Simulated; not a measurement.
# Charge state 0 of V_H in AlH3 (Fd-3m), part 2 of 2

Wanted: the geometry of V_H at charge 0 in AlH3 (Fd-3m), and the states that it brings. We take a cell of 128 host atoms with 1 H taken out.

Plane-wave PAW DFT, PBEsol; relaxation and single points of a defect supercell.

So far: Set-up; Relaxing the atoms, PBEsol.

### Step 3. Single point

Level of this step: plane-wave PAW DFT, PBEsol; single point of a neutral defect supercell on the structure relaxed with PBEsol.

The relaxed structure is kept and the sampling changed to a 2×2×2 shifted mesh. This run also reports how far each state near the gap is spread, and the spin density at the nuclei.

The sampling is now a 2×2×2 shifted mesh.

q0_M1.point/input.yaml reads:

```yaml
crystal:
  checkpoint: "../q0_M1.relax.run"
  host: checkpoint
basis:
  ecutwfc: 420
  xc_grid: 2
hamiltonian:
  xc: pbesol
kpoints:
  mp_grid: { grid: [2, 2, 2], shift: [0.5, 0.5, 0.5] }
magnetization:
  spin_polarized: true
  initial_magnetization: 1
  spin_locking: { lock_magnetization: hard }
scf:
  occupations: { method: fermi_dirac, width: 0.01 }
  max_iter: 60
output:
  forces: true
  eigenvalues: true
  charged_corrections:
    epsilon: 3.61
    static_epsilon: 7.73
    defect_position: [0.347455, 0.347455, 0.652545]
  eigenstates: { localisation: true }
  populations: true
  efg: {}
checkpoint:
  read: "../q0_M1.relax.run"
  write: "../q0_M1.point.run"
  compress: false
  write_wavefunctions: false
  write_every: 100000
```

Launch:

```sh
$ dft run input.yaml --threads 4 --pin off --max-ram 6594MiB --backend cpu --events-out ev --progress --plain --runs-dir out
```

Numbers of over 12 decimals in the logs are rounded to 6 here.

The log of the run:

```text
[...]
crystal.checkpoint: the structure is that of <dir>, a `relax` run, at its step 4: its result, under pbesol at a charge of 0 e; 127 atoms read, 0 with a starting moment; crystal.structure_sha256 for this input is
[...]
Crystal: 127 atoms, lattice volume = 1468.243 Å³
Basis set: ecut = 420 eV, 28763 PW (Γ), exchange–correlation on 180×180×180 points (8 copies of the dense FFT grid, shifted against one another)
Bands: 223, of which v1, the nominal top of the filled ones, is band 96 counted from 1 (95 counted from 0)
Symmetry: 1 space group operations
[...]
k-points: 4 of 8 (time reversal used)
[...]
Starting moments: Σ|m| = 1 μB on 127 of 127 sites; this step starts from the density that it was given
[...]
iter 1 solved again at ethr=1.93e-6 eV; its pass at ethr=3.10e-3 eV (dr2=3.69e-3 eV) is discarded
[...]
SCF iter   6: F=-18269.835049 eV  HF=-18269.835049 eV  |F-HF|=1.16e-8  |Δ(HF+E_count)|=   1.12e-7  Δρ=2.93e-7 (↑2.93e-7 ↓2.66e-7)  dr2=1.02e-8  dr2_m=9.30e-11  M=1.000 μB ∫|m|=1.044 μB  ethr=5.24e-11  ⟨swp⟩=13.1  Hψ=10294  notcnv=0
SCF 1 converged in 6 iterations: F = -18269.835049 eV  dr2 = 1.02e-8
[...]
SCF converged after 6 iterations
Stability checked in part: among states of this total moment the steps that led to this state did not find it unstable. No probe was made; neither looks for a lower state of another moment (fixed_total_moment; see scf.lower_state_search)
Magnetization: 1.0000 μB (96.0000 up, 95.0000 down)
Absolute magnetization: 1.0522 μB (∫|ρ↑−ρ↓|, with the PAW one-centre terms)
[...]
Per-site moments (μB) at R_I (Å): [(0.000179919, 0.708297), (0.000179918, 0.708239), (0.00118978, 0.708102), [... 124 left out ...]
Free energy (F): -18269.835049 eV
[...]
Internal energy: -18269.835049 eV  (E = F + TS)
E sigma→0 (E₀):  -18269.835049 eV
Fermi energy:    1.459472 (↑ 1.976468, ↓ 0.819815) eV
[...]
--- Forces (eV/Å), atoms counted from 1 ---
  atom   1  Al    -0.00168344     0.00146039    -0.00014625
  atom   2  Al    -0.00174671     0.00167456     0.00083901
  [... 10 atoms left out ...]
  atom  13  H      0.01951362     0.01489126    -0.01119334
  [... 1 atom left out ...]
  atom  15  H      0.01659459     0.01841734    -0.01160003
  [... 3 atoms left out ...]
  atom  19  Al    -0.02853301    -0.02778460    -0.00405397
  atom  20  Al     0.02970602     0.02898944    -0.00355757
  [... 1 atom left out ...]
  atom  22  H     -0.01035951    -0.00679011     0.01183328
  atom  23  H      0.00999293     0.00533616     0.01179210
  atom  24  H     -0.00685764    -0.00961949     0.01061248
  atom  25  H      0.00596593     0.01145996     0.01158061
  [... 3 atoms left out ...]
  atom  29  H     -0.01681542    -0.01602558    -0.01112306
  [... 1 atom left out ...]
  atom  31  H     -0.01636533    -0.01851887    -0.01191622
  [... 96 atoms left out ...]
  max |Σ_I F_I| component: 6.71e-6 eV/Å
--- PAW observables at the nuclei: V_zz in 10²¹ V/m², potentials from the cell's mean, atoms counted from 1 ---
  [... 24 lines on atoms farther from the defect left out ...]
  atom  13  H  V_zz =    +1.100623   η = 0.2343   by run symmetry: allowed
            electrostatic potential = -36.143003 V   contact ρ = 2.930163 e/Å³   contact ρ_s (e/Å³): all electrons +0.025269, valence +0.025373
  [... 2 lines on atoms farther from the defect left out ...]
  atom  15  H  V_zz =    +1.102144   η = 0.2339   by run symmetry: allowed
[...]
atom  19  Al V_zz =    +0.862539   η = 0.1209   by run symmetry: allowed
[...]
atom  20  Al V_zz =    +0.863275   η = 0.1184   by run symmetry: allowed
[...]
atom  22  H  V_zz =    +1.155221   η = 0.2246   by run symmetry: allowed
[...]
atom  23  H  V_zz =    +1.154960   η = 0.2247   by run symmetry: allowed
[...]
atom  24  H  V_zz =    +1.155587   η = 0.2243   by run symmetry: allowed
[...]
atom  25  H  V_zz =    +1.155175   η = 0.2246   by run symmetry: allowed
[...]
atom  29  H  V_zz =    +1.101308   η = 0.2338   by run symmetry: allowed
[...]
atom  31  H  V_zz =    +1.101452   η = 0.2340   by run symmetry: allowed
[...]
--- Band table (eV; the first three rows and the last of 8) ---
[...]
[... further k-points left out ...]
--- Löwdin populations: 127 sites ---
  site symbol       q [e]    m [muB]
     0     Al      2.3069     0.0012
     1     Al      2.3070     0.0012
  [... 10 atoms left out ...]
    12      H      1.1934     0.0070
  [... 1 atom left out ...]
    14      H      1.1934     0.0070
  [... 3 atoms left out ...]
    18     Al      2.4504     0.3152
    19     Al      2.4502     0.3150
  [... 1 atom left out ...]
    21      H      1.1916     0.0218
    22      H      1.1916     0.0218
    23      H      1.1916     0.0219
    24      H      1.1916     0.0219
  [... 3 atoms left out ...]
    28      H      1.1935     0.0070
  [... 1 atom left out ...]
    30      H      1.1935     0.0070
  [... 96 atoms left out ...]
  spilling = 0.013640 (of n_electrons = 191.000000)
```

Elapsed: 3.9 min, on 4 threads of Arm Neoverse V2, shared host; peak memory 6 GiB; 15 min of CPU time.

Reading the cycles: dr2 is the Hartree energy of the density residual (eV), the measure of convergence; HF is the Harris–Foulkes estimate of the energy, which meets the free energy F at convergence.

Under PBEsol at a 2×2×2 shifted mesh the largest force component on this structure is 0.03 eV/Å.

States next to the filling edge at the first k-point, on the run's own zero (eigenstates.tsv). The participation number counts the atoms that a state is spread over, of 127; bands count from 0.

```
spin  band  energy (eV)  occupation  participation  largest share on  share
down    89       -1.151        1.00           82.1              H125   0.02
down    90       -1.141        1.00           73.4               H95   0.03
down    91       -1.123        1.00           68.0               H69   0.03
down    92       -1.109        1.00           81.4               H29   0.02
down    93       -0.388        1.00           73.6                H6   0.03
down    94       -0.263        1.00           75.5               H29   0.01
down    95        1.911        0.00           14.5              Al19   0.16
down    96        2.951        0.00           95.4               Al4   0.03
down    97        2.957        0.00           84.1              Al83   0.03
down    98        2.997        0.00           82.1              Al99   0.03
down    99        3.015        0.00           79.0              Al66   0.03
  up    90       -1.151        1.00           74.1              H117   0.03
  up    91       -1.131        1.00           67.1              H101   0.03
  up    92       -1.119        1.00           78.7              H121   0.02
  up    93       -0.433        1.00           74.2               H43   0.03
  up    94       -0.274        1.00           75.4              H103   0.02
  up    95        1.002        1.00           12.5              Al19   0.18
  up    96        2.940        0.00           95.6               Al4   0.03
  up    97        2.951        0.00           84.3              Al83   0.03
  up    98        2.962        0.00           83.2              Al99   0.04
  up    99        3.004        0.00           96.4              Al49   0.02
  up   100        3.012        0.00           82.2              Al66   0.03
```

Under PBEsol at the first k-point of a 2×2×2 shifted mesh, the highest filled state is spin up, spread over 13 of 127 atoms, and the lowest empty one, 0.91 eV above it, is spin down, spread over 14 of 127 atoms.

Löwdin populations of the atoms near the centre, and their excess over far atoms of the same element, which can also hold differences between inequivalent host sites (the log counts sites from 0):

```
atom  distance from the centre (Å)  electrons  excess
Al20                          1.66      2.450   0.142
Al19                          1.66      2.450   0.142
 H31                          2.27      1.193  -0.010
 H29                          2.27      1.193  -0.010
 H13                          2.27      1.193  -0.010
 H15                          2.27      1.193  -0.010
 H23                          2.53      1.192  -0.012
 H25                          2.53      1.192  -0.012
```

The atoms' spheres hold 0.23 of the 1 μB, none over 0.03 μB.

Isotropic hyperfine couplings from the contact spin densities (Fermi contact term with core polarisation, no dipolar part), the largest:

```
atom  isotope  distance from the centre (Å)  contact spin density (e/Å³)  A (MHz)
Al19     27Al                          1.66                         1.68    290.9
Al20     27Al                          1.66                         1.68    290.2
Al17     27Al                          3.34                        0.267     46.1
Al18     27Al                          3.33                        0.266     46.0
 H24       1H                          2.53                       0.0631     41.8
 H25       1H                          2.53                       0.0630     41.7
 H23       1H                          2.53                       0.0629     41.7
 H22       1H                          2.54                       0.0628     41.6
 Al3     27Al                          4.80                        0.159     27.5
 Al4     27Al                          4.81                        0.159     27.4
```

### Step 4. A twin run

The first relaxation is repeated from another random start, with a change in its input.

q0_M1.try0/input.yaml reads:

```yaml
crystal:
  lattice:
    - [0.0, 4.51051379, 4.51051379]
    - [4.51051379, 0.0, 4.51051379]
    - [4.51051379, 4.51051379, 0.0]
  atoms:
    - { symbol: Al, position: [0.125, 0.625, 0.625] }
    - { symbol: Al, position: [0.625, 0.125, 0.625] }
    - { symbol: Al, position: [0.625, 0.625, 0.125] }
    - { symbol: Al, position: [0.625, 0.625, 0.625] }
    - { symbol: H, position: [0.30329928, 0.30329928, 0.69670072] }
    - { symbol: H, position: [0.69670072, 0.69670072, 0.30329928] }
    - { symbol: H, position: [0.30329928, 0.69670072, 0.30329928] }
    - { symbol: H, position: [0.69670072, 0.30329928, 0.69670072] }
    - { symbol: H, position: [0.69670072, 0.30329928, 0.30329928] }
    - { symbol: H, position: [0.30329928, 0.69670072, 0.69670072] }
    - { symbol: H, position: [0.94670072, 0.94670072, 0.55329928] }
    - { symbol: H, position: [0.55329928, 0.55329928, 0.94670072] }
    - { symbol: H, position: [0.94670072, 0.55329928, 0.94670072] }
    - { symbol: H, position: [0.55329928, 0.94670072, 0.55329928] }
    - { symbol: H, position: [0.55329928, 0.94670072, 0.94670072] }
    - { symbol: H, position: [0.94670072, 0.55329928, 0.55329928] }
  supercell: [2, 2, 2]
  defects: [{ vacancy: 21 }]
basis:
  ecutwfc: 420
  xc_grid: 2
hamiltonian:
  xc: pbesol
kpoints:
  mp_grid: { grid: [1, 1, 1] }
magnetization:
  spin_polarized: true
  initial_magnetization: 1
scf:
  occupations: { method: fermi_dirac, width: 0.01 }
  max_iter: 60
output:
  forces: true
  charged_corrections:
    epsilon: 3.61
    static_epsilon: 7.73
    defect_position: [0.347455, 0.347455, 0.652545]
relax:
  f_tol: 0.02
  max_steps: 40
  random_displacement: { amplitude: 0.03, seed: 9442 }
```

The log of the run:

```text
[...]
Crystal: 127 atoms, lattice volume = 1468.243 Å³
Basis set: ecut = 420 eV, 28763 PW (Γ), exchange–correlation on 180×180×180 points (8 copies of the dense FFT grid, shifted against one another)
Bands: 223, of which v1, the nominal top of the filled ones, is band 96 counted from 1 (95 counted from 0)
Symmetry: 1 space group operations
k-points: 1
[...]
Starting moments: Σ|m| = 1 μB on 127 of 127 sites
[...]
SCF iter   1: F=—  HF=-18292.883713 eV  |F-HF|=—  |Δ(HF+E_count)|=         —  Δρ=3.75e-2 (↑3.69e-2 ↓3.75e-2)  dr2=6.78e1  dr2_m=5.61e-2  M=1.000 μB ∫|m|=1.027 μB  β_m=1.00  ethr=3.10e-3  ⟨swp⟩=6.0  Hψ=2222  notcnv=0  defer=108
[...]
SCF iter   7: F=—  HF=-18269.081883 eV  |F-HF|=—  |Δ(HF+E_count)|=   2.79e-2  Δρ=2.24e-4 (↑2.24e-4 ↓2.23e-4)  dr2=1.42e-3  dr2_m=2.37e-4  M=1.000 μB ∫|m|=1.046 μB  β_m=0.30  ethr=6.91e-6  ⟨swp⟩=2.5  Hψ=423  notcnv=0  defer=237
[...]
spin-set hold released at iteration 7 (site moments contracting): the magnetisation degrees of freedom join the quasi-Newton model from the next iteration; the mixer history was flushed
SCF iter   8: F=—  HF=-18269.085377 eV  |F-HF|=—  |Δ(HF+E_count)|=   3.49e-3  Δρ=1.65e-4 (↑1.65e-4 ↓1.65e-4)  dr2=7.93e-4  dr2_m=1.35e-4  M=1.000 μB ∫|m|=1.047 μB  β_m=0.65  ethr=7.41e-7  ⟨swp⟩=2.0  Hψ=419  notcnv=0  defer=237
[...]
SCF iter  10: F=-18269.089966 eV  HF=-18269.089965 eV  |F-HF|=1.64e-6  |Δ(HF+E_count)|=   8.31e-5  Δρ=3.33e-6 (↑3.33e-6 ↓3.32e-6)  dr2=1.24e-6  dr2_m=1.56e-8  M=1.000 μB ∫|m|=1.052 μB  ethr=5.24e-9  ⟨swp⟩=4.5  Hψ=1017  notcnv=0
SCF 1 converged in 10 iterations: F = -18269.089966 eV  dr2 = 1.24e-6
[...]
relax step   1: F+E_penalty+E_count = -18269.08996628 eV  Δ(F+E_penalty+E_count) = +0.000e0 eV  max|allowed force component| = 5.346e-1 eV/Å  Δτ_max = 0.0000 Å  (10 SCF iters, dr2 threshold 1.00e-5 eV, accepted)
[...]
relax step   2: F+E_penalty+E_count = -18269.44413431 eV  Δ(F+E_penalty+E_count) = -3.542e-1 eV  max|allowed force component| = 1.736e-1 eV/Å  Δτ_max = 0.1128 Å  (6 SCF iters, dr2 threshold 1.79e-5 eV, accepted)
[...]
relax step   4: F+E_penalty+E_count = -18269.50229156 eV  Δ(F+E_penalty+E_count) = -8.062e-9 eV  max|allowed force component| = 1.764e-2 eV/Å  Δτ_max = 0.0000 Å  (2 SCF iters, accepted)
NSCF: frozen V_eff on 1 k-points
[...]
SCF converged after 2 iterations
Magnetization: 1.0000 μB (96.0000 up, 95.0000 down)
Absolute magnetization: 1.0625 μB (∫|ρ↑−ρ↓|, with the PAW one-centre terms)
[...]
Per-site moments (μB) at R_I (Å): [(6.583953792029336e-5, 0.708693), (6.601110198083299e-5, 0.708729), (0.00083849, 0.708446), [... 124 left out ...]
Free energy (F): -18269.502292 eV
[...]
Internal energy: -18269.502292 eV  (E = F + TS)
E sigma→0 (E₀):  -18269.502292 eV
Fermi energy:    1.528665 eV
[...]
--- Forces (eV/Å), atoms counted from 1 ---
  atom   1  Al     0.00633228    -0.00411035    -0.00334913
  atom   2  Al    -0.00336497     0.00596269    -0.00839653
  [... 10 atoms left out ...]
  atom  13  H     -0.01346142     0.00220541     0.00408613
  [... 1 atom left out ...]
  atom  15  H      0.00528395    -0.01764316    -0.00076953
  [... 3 atoms left out ...]
  atom  19  Al     0.00317869     0.01272117     0.00137715
  atom  20  Al    -0.00383604     0.00760723     0.00329094
  [... 1 atom left out ...]
  atom  22  H      0.00191639    -0.00681276    -0.00888591
  atom  23  H     -0.00401038     0.00503468    -0.00732085
  atom  24  H     -0.00590368    -0.00234274    -0.00898583
  atom  25  H      0.00774307    -0.00832331    -0.01389151
  [... 3 atoms left out ...]
  atom  29  H      0.01506556    -0.00321361     0.00164556
  [... 1 atom left out ...]
  atom  31  H     -0.00297334     0.00748897     0.00050299
  [... 96 atoms left out ...]
  max |Σ_I F_I| component: 9.47e-5 eV/Å
--- Band table (eV) ---
[...]
--- The result so far, ahead of a search for a lower minimum behind the relaxation; the run's own can be another ---
--- Relaxed structure (4 steps of the walk, 4 accepted, 0 SCFs on fresh bases) ---
  F+E_penalty+E_count = -18269.50229156 eV   max|allowed force component| = 1.764e-2 eV/Å
  atoms:
    - { symbol: Al, position: [0.063271, 0.313621, 0.311440] }
    - { symbol: Al, position: [0.313247, 0.063778, 0.311304] }
    [... 10 atoms left out ...]
    - { symbol: H, position: [0.474167, 0.280406, 0.478798] }
    [... 1 atom left out ...]
    - { symbol: H, position: [0.281126, 0.474327, 0.478714] }
    [... 3 atoms left out ...]
    - { symbol: Al, position: [0.312592, 0.312899, 0.567403] }
    - { symbol: Al, position: [0.312910, 0.312859, 0.806508] }
    [... 1 atom left out ...]
    - { symbol: H, position: [0.149858, 0.349222, 0.652412] }
    - { symbol: H, position: [0.348699, 0.150167, 0.848377] }
    - { symbol: H, position: [0.348616, 0.150160, 0.652427] }
    - { symbol: H, position: [0.150142, 0.349102, 0.848384] }
    [... 3 atoms left out ...]
    - { symbol: H, position: [0.281029, 0.474337, 0.765558] }
    [... 1 atom left out ...]
    - { symbol: H, position: [0.474469, 0.280516, 0.766180] }
    [... 223 atoms left out ...]
```

It took 72 s on 4 threads; peak memory 2.2 GiB; 4.7 min of CPU time.

The change under test: free moment. Keys that steer the run, such as step limits, occupations and the start, can differ too, as the input shows.

Relaxation path:

```
step  energy less that of the first step (eV)  largest force component (eV/Å)
   1                                   0.0000                          0.5346
   2                                  -0.3542                          0.1736
   3                                  -0.4123                          0.0176
   4                                  -0.4123                          0.0176
```

The atoms that moved most (Å, from the sites as typed, ahead of the random displacement, the mean shift of all atoms taken out):

```
atom      dx      dy     dz  length
 H29  -0.091  -0.059  0.046   0.118
 H15   0.057   0.091  0.047   0.117
 H31  -0.060  -0.083  0.043   0.110
 H13   0.083   0.058  0.039   0.109
 H27  -0.039  -0.032  0.051   0.071
Al20  -0.051  -0.049  0.004   0.070
 H12   0.036   0.032  0.049   0.068
Al19   0.048   0.047  0.002   0.067
```

With the change (free moment) the relaxation ends 0.001 eV above the first, level with it.

The relaxation ends 3.2 meV an atom lower than the displaced start, with a largest force component of 0.018 eV/Å.

### Step 5. Results

```
charge                                                                 : 0
total moment                                                           : 1.00 μB, locked in the input
energy gained in the first finished relaxation of this state as set up : 0.44 eV, from the randomly displaced start
largest displacement from the ideal sites                              : 0.11 Å
atoms nearest to the centre                                            : Al 1.66, Al 1.66, H 2.27, H 2.27, H 2.27, H 2.27 Å
highest filled state at the first k-point                              : spin up, spread over 13 of 127 atoms
lowest empty state at the first k-point                                : 0.91 eV above it, spin down, spread over 14 of 127 atoms
largest contact hyperfine coupling                                     : 291 MHz (27Al, Al19)
```

In words: At charge 0 the cell relaxes by 0.44 eV from its start (a figure that depends in part on that start) in its first finished relaxation; after the last one (PBEsol) atoms stand up to 0.11 Å from the ideal sites; at the first k-point the highest filled state is spread over 13 of 127 atoms and the lowest empty one lies 0.91 eV above it. place-levels (PBEsol) holds charge 0 at 1 μB, and puts (+1/0) at 1.67 eV and (0/−1) at 1.77 eV above the valence top, with a gap of 2.94 eV. The energy fell by 0.438 eV from the randomly displaced start; against the sites as typed, H29 ends farthest off, by 0.11 Å, once the mean shift is taken out. With the change (free moment) the relaxation ends 0.001 eV above the first, level with it. Limits: PBEsol makes the gap too small and tends to spread out bound carriers.

[Logs are printed without paths, hosts, clocks, repeated set-up lines and the standing remarks that a program may print on its own settings, such as how far it seeks lower states.]

[Hosts, paths, dates, database ids (printed as entryN), source tags and the programs' standing remarks are cut or masked in the printed files.]

[A defect's name tells the site on which it was built; relaxed atoms can leave that site.]

[For some hosts the program warned that the k-mesh of the response run may be too coarse for force constants and the static dielectric constant; such warnings are not shown here.]
